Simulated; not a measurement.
## GaN (F-43m): K_Ga, q = 0

Aim: the structure, spin and electronic states of K_Ga in GaN (F-43m) with charge 0. The model is a cell of 54 host atoms with 1 Ga taken out and 1 K put in.

Calculated with an electronic-structure code; plane-wave PAW DFT, r2SCAN and HSE06; relaxation and single points of a defect supercell.

Most raw output is cut from this account.

In doubt: the hybrid run may have settled on a false gap or state (step 4), so the values of those runs are not to be relied on.

## 1. The starting structure

The cell holds 54 atoms: 26 Ga, 27 N and 1 K. Cell: a = 9.542 Å, b = 9.542 Å, c = 9.542 Å, α = 60.0°, β = 60.0°, γ = 60.0°. It derives from GaN (space group F-43m). Nearest the centre at fractional (0.333, 0.667, 0.667): K35 at 0.00 Å, N36 at 1.95 Å, N34 at 1.95 Å, N30 at 1.95 Å, N18 at 1.95 Å, Ga13 at 3.18 Å, Ga5 at 3.18 Å, Ga23 at 3.18 Å.

Coordinates:

```xyz
54
Lattice="0.0000 6.7473 6.7473 6.7473 0.0000 6.7473 6.7473 6.7473 0.0000" Properties=species:S:1:pos:R:3 pbc="T T T"
Ga    0.0000    0.0000    0.0000
N     1.1245    1.1245    1.1245
Ga    2.2491    2.2491    0.0000
N     3.3736    3.3736    1.1245
Ga    4.4982    4.4982    0.0000
N     5.6227    5.6227    1.1245
Ga    2.2491    0.0000    2.2491
N     3.3736    1.1245    3.3736
Ga    4.4981    2.2491    2.2491
N     5.6228    3.3736    3.3736
Ga    6.7473    4.4982    2.2491
N     7.8719    5.6227    3.3736
Ga    4.4982    0.0000    4.4982
N     5.6227    1.1245    5.6227
Ga    6.7473    2.2491    4.4982
N     7.8719    3.3736    5.6227
Ga    8.9964    4.4982    4.4982
N    10.1209    5.6227    5.6227
Ga    0.0000    2.2491    2.2491
N     1.1245    3.3736    3.3736
Ga    2.2491    4.4981    2.2491
N     3.3736    5.6228    3.3736
Ga    4.4982    6.7473    2.2491
N     5.6227    7.8719    3.3736
Ga    2.2491    2.2491    4.4981
N     3.3736    3.3736    5.6228
Ga    4.4981    4.4981    4.4981
N     5.6228    5.6228    5.6228
Ga    6.7473    6.7473    4.4981
N     7.8719    7.8719    5.6228
Ga    4.4982    2.2491    6.7473
N     5.6227    3.3736    7.8719
Ga    6.7473    4.4981    6.7473
N     7.8719    5.6228    7.8719
K     8.9964    6.7473    6.7473
N    10.1209    7.8719    7.8719
Ga    0.0000    4.4982    4.4982
N     1.1245    5.6227    5.6227
Ga    2.2491    6.7473    4.4982
N     3.3736    7.8719    5.6227
Ga    4.4982    8.9964    4.4982
N     5.6227   10.1209    5.6227
Ga    2.2491    4.4982    6.7473
N     3.3736    5.6227    7.8719
Ga    4.4981    6.7473    6.7473
N     5.6228    7.8719    7.8719
Ga    6.7473    8.9964    6.7473
N     7.8719   10.1209    7.8719
Ga    4.4982    4.4982    8.9964
N     5.6227    5.6227   10.1209
Ga    6.7473    6.7473    8.9964
N     7.8719    7.8719   10.1209
Ga    8.9964    8.9964    8.9964
N    10.1209   10.1209   10.1209
```

Screening for the image-charge correction: ε∞ = 6.00, ε0 = 10.56, computed on the host (DFPT, PBEsol).

The cell's shortest repeat is 9.5 Å.

## 2. Relaxing the atoms, r2SCAN

Each atom starts 0.05 Å or so off its site in a random direction: a symmetric start keeps its symmetry, and would miss off-centre moves and Jahn–Teller distortions. Forces are taken on a 2×2×2 shifted mesh.

The input, q0.relax/input.yaml:

```yaml
crystal:
  lattice:
    - [0.0, 2.24909695, 2.24909695]
    - [2.24909695, 0.0, 2.24909695]
    - [2.24909695, 2.24909695, 0.0]
  atoms:
    - { symbol: Ga, position: [0.0, 0.0, 0.0] }
    - { symbol: "N", position: [0.25, 0.25, 0.25] }
  supercell: [3, 3, 3]
  defects: [{ substitution: { at: 34, symbol: K } }]
basis:
  ecutwfc: 500
  xc_grid: 2
hamiltonian:
  xc: r2scan
  pseudopotentials: { kind: paw, paw: { folder: soft_1 } }
kpoints:
  mp_grid: { grid: [2, 2, 2], shift: [0.5, 0.5, 0.5] }
scf:
  occupations: { method: fixed }
  max_iter: 80
output:
  forces: true
  charged_corrections:
    epsilon: 6.0
    static_epsilon: 10.56
    defect_position: [0.333333, 0.666667, 0.666667]
relax:
  f_tol: 0.02
  max_steps: 60
  random_displacement: { amplitude: 0.05, seed: 5860 }
checkpoint:
  write: "../q0.relax.run"
  compress: false
  write_wavefunctions: true
  write_every: 100000
```

The run is started by

```sh
> dft run input.yaml --threads 32 --pin off --max-ram 84787MiB --backend cuda --events-out ev --progress --plain --runs-dir out --max-vram 78GiB
```

It took 21 s on 1 × NVIDIA GB200 with 32 threads of Arm Neoverse V2, shared host; peak memory 2.3 GiB; 68 s of CPU time.

Step by step:

| step | energy less that of the first step (eV) | largest force component (eV/Å) |
| --- | --- | --- |
| 1 | 0.0000 | 5.0459 |
| 2 | -4.2254 | 2.5397 |
| 3 | -5.9635 | 0.5295 |
| 4 | -6.0368 | 0.4962 |
| 5 | -6.0844 | 0.1103 |
| 6 | -6.0845 | 0.0516 |
| 7 | -6.0827 | 0.1171 |
| 8 | -6.0868 | 0.0157 |
| 9 | -6.0869 | 0.0170 |
| 10 | -6.0871 | 0.0043 |

Relaxation step 7 was tried and not accepted.

The atoms that moved most (Å, from the sites as typed, ahead of the random displacement, the mean shift of all atoms taken out):

| atom | dx | dy | dz | length |
| --- | --- | --- | --- | --- |
| N34 | -0.253 | -0.274 | 0.245 | 0.446 |
| N36 | 0.220 | 0.237 | 0.199 | 0.380 |
| N30 | -0.195 | 0.225 | -0.205 | 0.362 |
| N18 | 0.205 | -0.210 | -0.202 | 0.357 |
| K35 | -0.042 | -0.036 | 0.064 | 0.085 |
| Ga33 | -0.035 | -0.042 | -0.014 | 0.056 |
| Ga21 | 0.008 | -0.042 | 0.033 | 0.054 |
| Ga51 | -0.036 | -0.010 | 0.033 | 0.049 |

The largest force component ends at 0.0043 eV/Å, within the tolerance of 0.02 eV/Å. The energy fell by 6.09 eV, counted from the randomly displaced start.

Neighbours of K35 at the end:

| atom | distance (Å) |
| --- | --- |
| N34 | 2.312 |
| N36 | 2.337 |
| N30 | 2.344 |
| N18 | 2.346 |
| Ga51 | 3.154 |
| Ga21 | 3.164 |
| Ga33 | 3.181 |
| Ga53 | 3.195 |
| Ga23 | 3.197 |
| Ga47 | 3.210 |
| Ga5 | 3.216 |
| Ga29 | 3.221 |
| Ga17 | 3.229 |

## 3. Single point on the relaxed structure

This run also reports how far each state near the gap is spread.

The input, q0.semi/input.yaml:

```yaml
crystal:
  checkpoint: "../q0.relax.run"
  host: checkpoint
basis:
  ecutwfc: 500
  xc_grid: 2
hamiltonian:
  xc: r2scan
  pseudopotentials: { kind: paw, paw: { folder: soft_1 } }
kpoints:
  mp_grid: { grid: [2, 2, 2], shift: [0.5, 0.5, 0.5] }
scf:
  occupations: { method: fixed }
  max_iter: 80
output:
  forces: true
  charged_corrections:
    epsilon: 6.0
    static_epsilon: 10.56
    defect_position: [0.333333, 0.666667, 0.666667]
  eigenvalues: true
  eigenstates: { localisation: true }
checkpoint:
  read: "../q0.relax.run"
  write: "../q0.semi.run"
  compress: false
  write_wavefunctions: false
  write_every: 100000
```

Wall time 2.4 s (1 × NVIDIA GB200 with 32 threads); peak memory 1.6 GiB.

From eigenstates.tsv, first k-point; energies on the run's zero. The participation number counts the atoms that a state is spread over, of 54; bands count from 0.

| spin | band | energy (eV) | occupation | participation | largest share on | share |
| --- | --- | --- | --- | --- | --- | --- |
| both | 235 | 8.858 | 2.00 | 30.4 | N36 | 0.06 |
| both | 236 | 8.865 | 2.00 | 30.6 | N32 | 0.06 |
| both | 237 | 9.213 | 2.00 | 31.5 | N26 | 0.05 |
| both | 238 | 9.223 | 2.00 | 32.0 | N6 | 0.05 |
| both | 239 | 9.707 | 2.00 | 3.8 | N36 | 0.49 |
| both | 240 | 9.866 | 2.00 | 6.0 | N18 | 0.31 |
| both | 241 | 9.873 | 0.00 | 6.2 | N30 | 0.35 |
| both | 242 | 12.353 | 0.00 | 51.8 | N10 | 0.02 |
| both | 243 | 13.953 | 0.00 | 50.7 | Ga33 | 0.03 |
| both | 244 | 14.142 | 0.00 | 48.3 | Ga11 | 0.03 |
| both | 245 | 14.161 | 0.00 | 48.1 | Ga27 | 0.03 |

## 4. Single point, HSE06

Exact exchange opens the gap and lessens the self-interaction that spreads bound carriers; this run is a single point, since a relaxation would cost many times more. This run also reports how far each state near the gap is spread.

q0.hybm/input.yaml, as its differences from q0.semi/input.yaml of step 3:

```diff
@@ -4,6 +4,6 @@
 basis:
-  ecutwfc: 500
+  ecutwfc: 420
   xc_grid: 2
 hamiltonian:
-  xc: r2scan
+  xc: hse06
   pseudopotentials: { kind: paw, paw: { folder: soft_1 } }
@@ -23,4 +23,3 @@
 checkpoint:
-  read: "../q0.relax.run"
-  write: "../q0.semi.run"
+  write: "../q0.hybm.run"
   compress: false
```

The job ended after 49 s (1 × NVIDIA GB200 with 32 threads; peak memory 3.4 GiB; 3 min of CPU time).

Under HSE06 at a 2×2×2 shifted mesh the largest force component on this structure is 0.15 eV/Å, so it isn't at rest in these settings.

Under HSE06 at the first k-point of a 2×2×2 shifted mesh, the highest filled state is spread over 6 of 54 atoms, and the lowest empty one, 0.06 eV above it, is spread over 7 of 54 atoms.

From the caveats of place-levels on the HSE06 run of this state at a 2×2×2 shifted mesh, each cut to its opening words:

- charge 0: its alignment with the host at atomic sites is doubtful: the mean over the far sites moves by +0.0865 eV from their farther parts to their nearer, more than [...]
- charge 0: flagged: frontier gap under zero transfer term shift

## 5. Results

| Quantity | Value |
| --- | --- |
| charge | 0 |
| total moment | none, the run has no spin polarisation |
| energy over the lowest state of this charge, uncorrected | 0.95 eV |
| energy gained in the first finished relaxation of this state as set up | 6.09 eV, from the randomly displaced start |
| largest displacement from the ideal sites (r2SCAN) | 0.45 Å |
| neighbours of K35 (r2SCAN) | N 2.31, N 2.34, N 2.34, N 2.35, Ga 3.15, Ga 3.16, Ga 3.18, Ga 3.19, Ga 3.20, Ga 3.21, Ga 3.22, Ga 3.22 Å |
| move of K35 off its site | 0.08 Å |
| states at the filling edge (r2SCAN, 2×2×2 shifted mesh) | highest filled above lowest empty |
| highest filled state at the first k-point (HSE06, 2×2×2 shifted mesh) | spread over 6 of 54 atoms |
| lowest empty state at the first k-point (HSE06, 2×2×2 shifted mesh) | 0.06 eV above it, spread over 7 of 54 atoms |

In words: At charge 0 the cell relaxes by 6.09 eV from its start (a figure that depends in part on that start) in its first finished relaxation; after the last one (r2SCAN) atoms stand up to 0.45 Å from the ideal sites; at the first k-point (HSE06, 2×2×2 shifted mesh) the highest filled state is spread over 6 of 54 atoms and the lowest empty one lies 0.06 eV above it. place-levels (HSE06) holds charge 0 at 2 μB (lowest) and 0 μB (0.95 eV over the lowest), and puts (+1/0) at 1.11 eV and (0/−1) at 1.26 eV above the valence top, with a gap of 3.00 eV. Another run of this charge, with another spin or start, lies 0.95 eV lower under HSE06 at a 2×2×2 shifted mesh, so this is not the ground state. The energy fell by 6.087 eV from the randomly displaced start; against the sites as typed, N34 ends farthest off, by 0.45 Å, once the mean shift is taken out. Under r2SCAN at a 2×2×2 shifted mesh, the highest filled level lies above the lowest empty one, over k-points or spin channels, which fixed occupations don't describe. What this leaves open (r2SCAN results): r2SCAN makes the gap too small and tends to spread out bound carriers.

[Logs are printed without paths, hosts, clocks, repeated set-up lines and the standing remarks that a program may print on its own settings, such as how far it seeks lower states.]

[Hosts, paths, dates, database ids (printed as entryN), source tags and the programs' standing remarks are cut or masked in the printed files.]

[A defect's name tells the site on which it was built; relaxed atoms can leave that site.]

[For some hosts the program warned that the k-mesh of the response run may be too coarse for force constants and the static dielectric constant; such warnings are not shown here.]
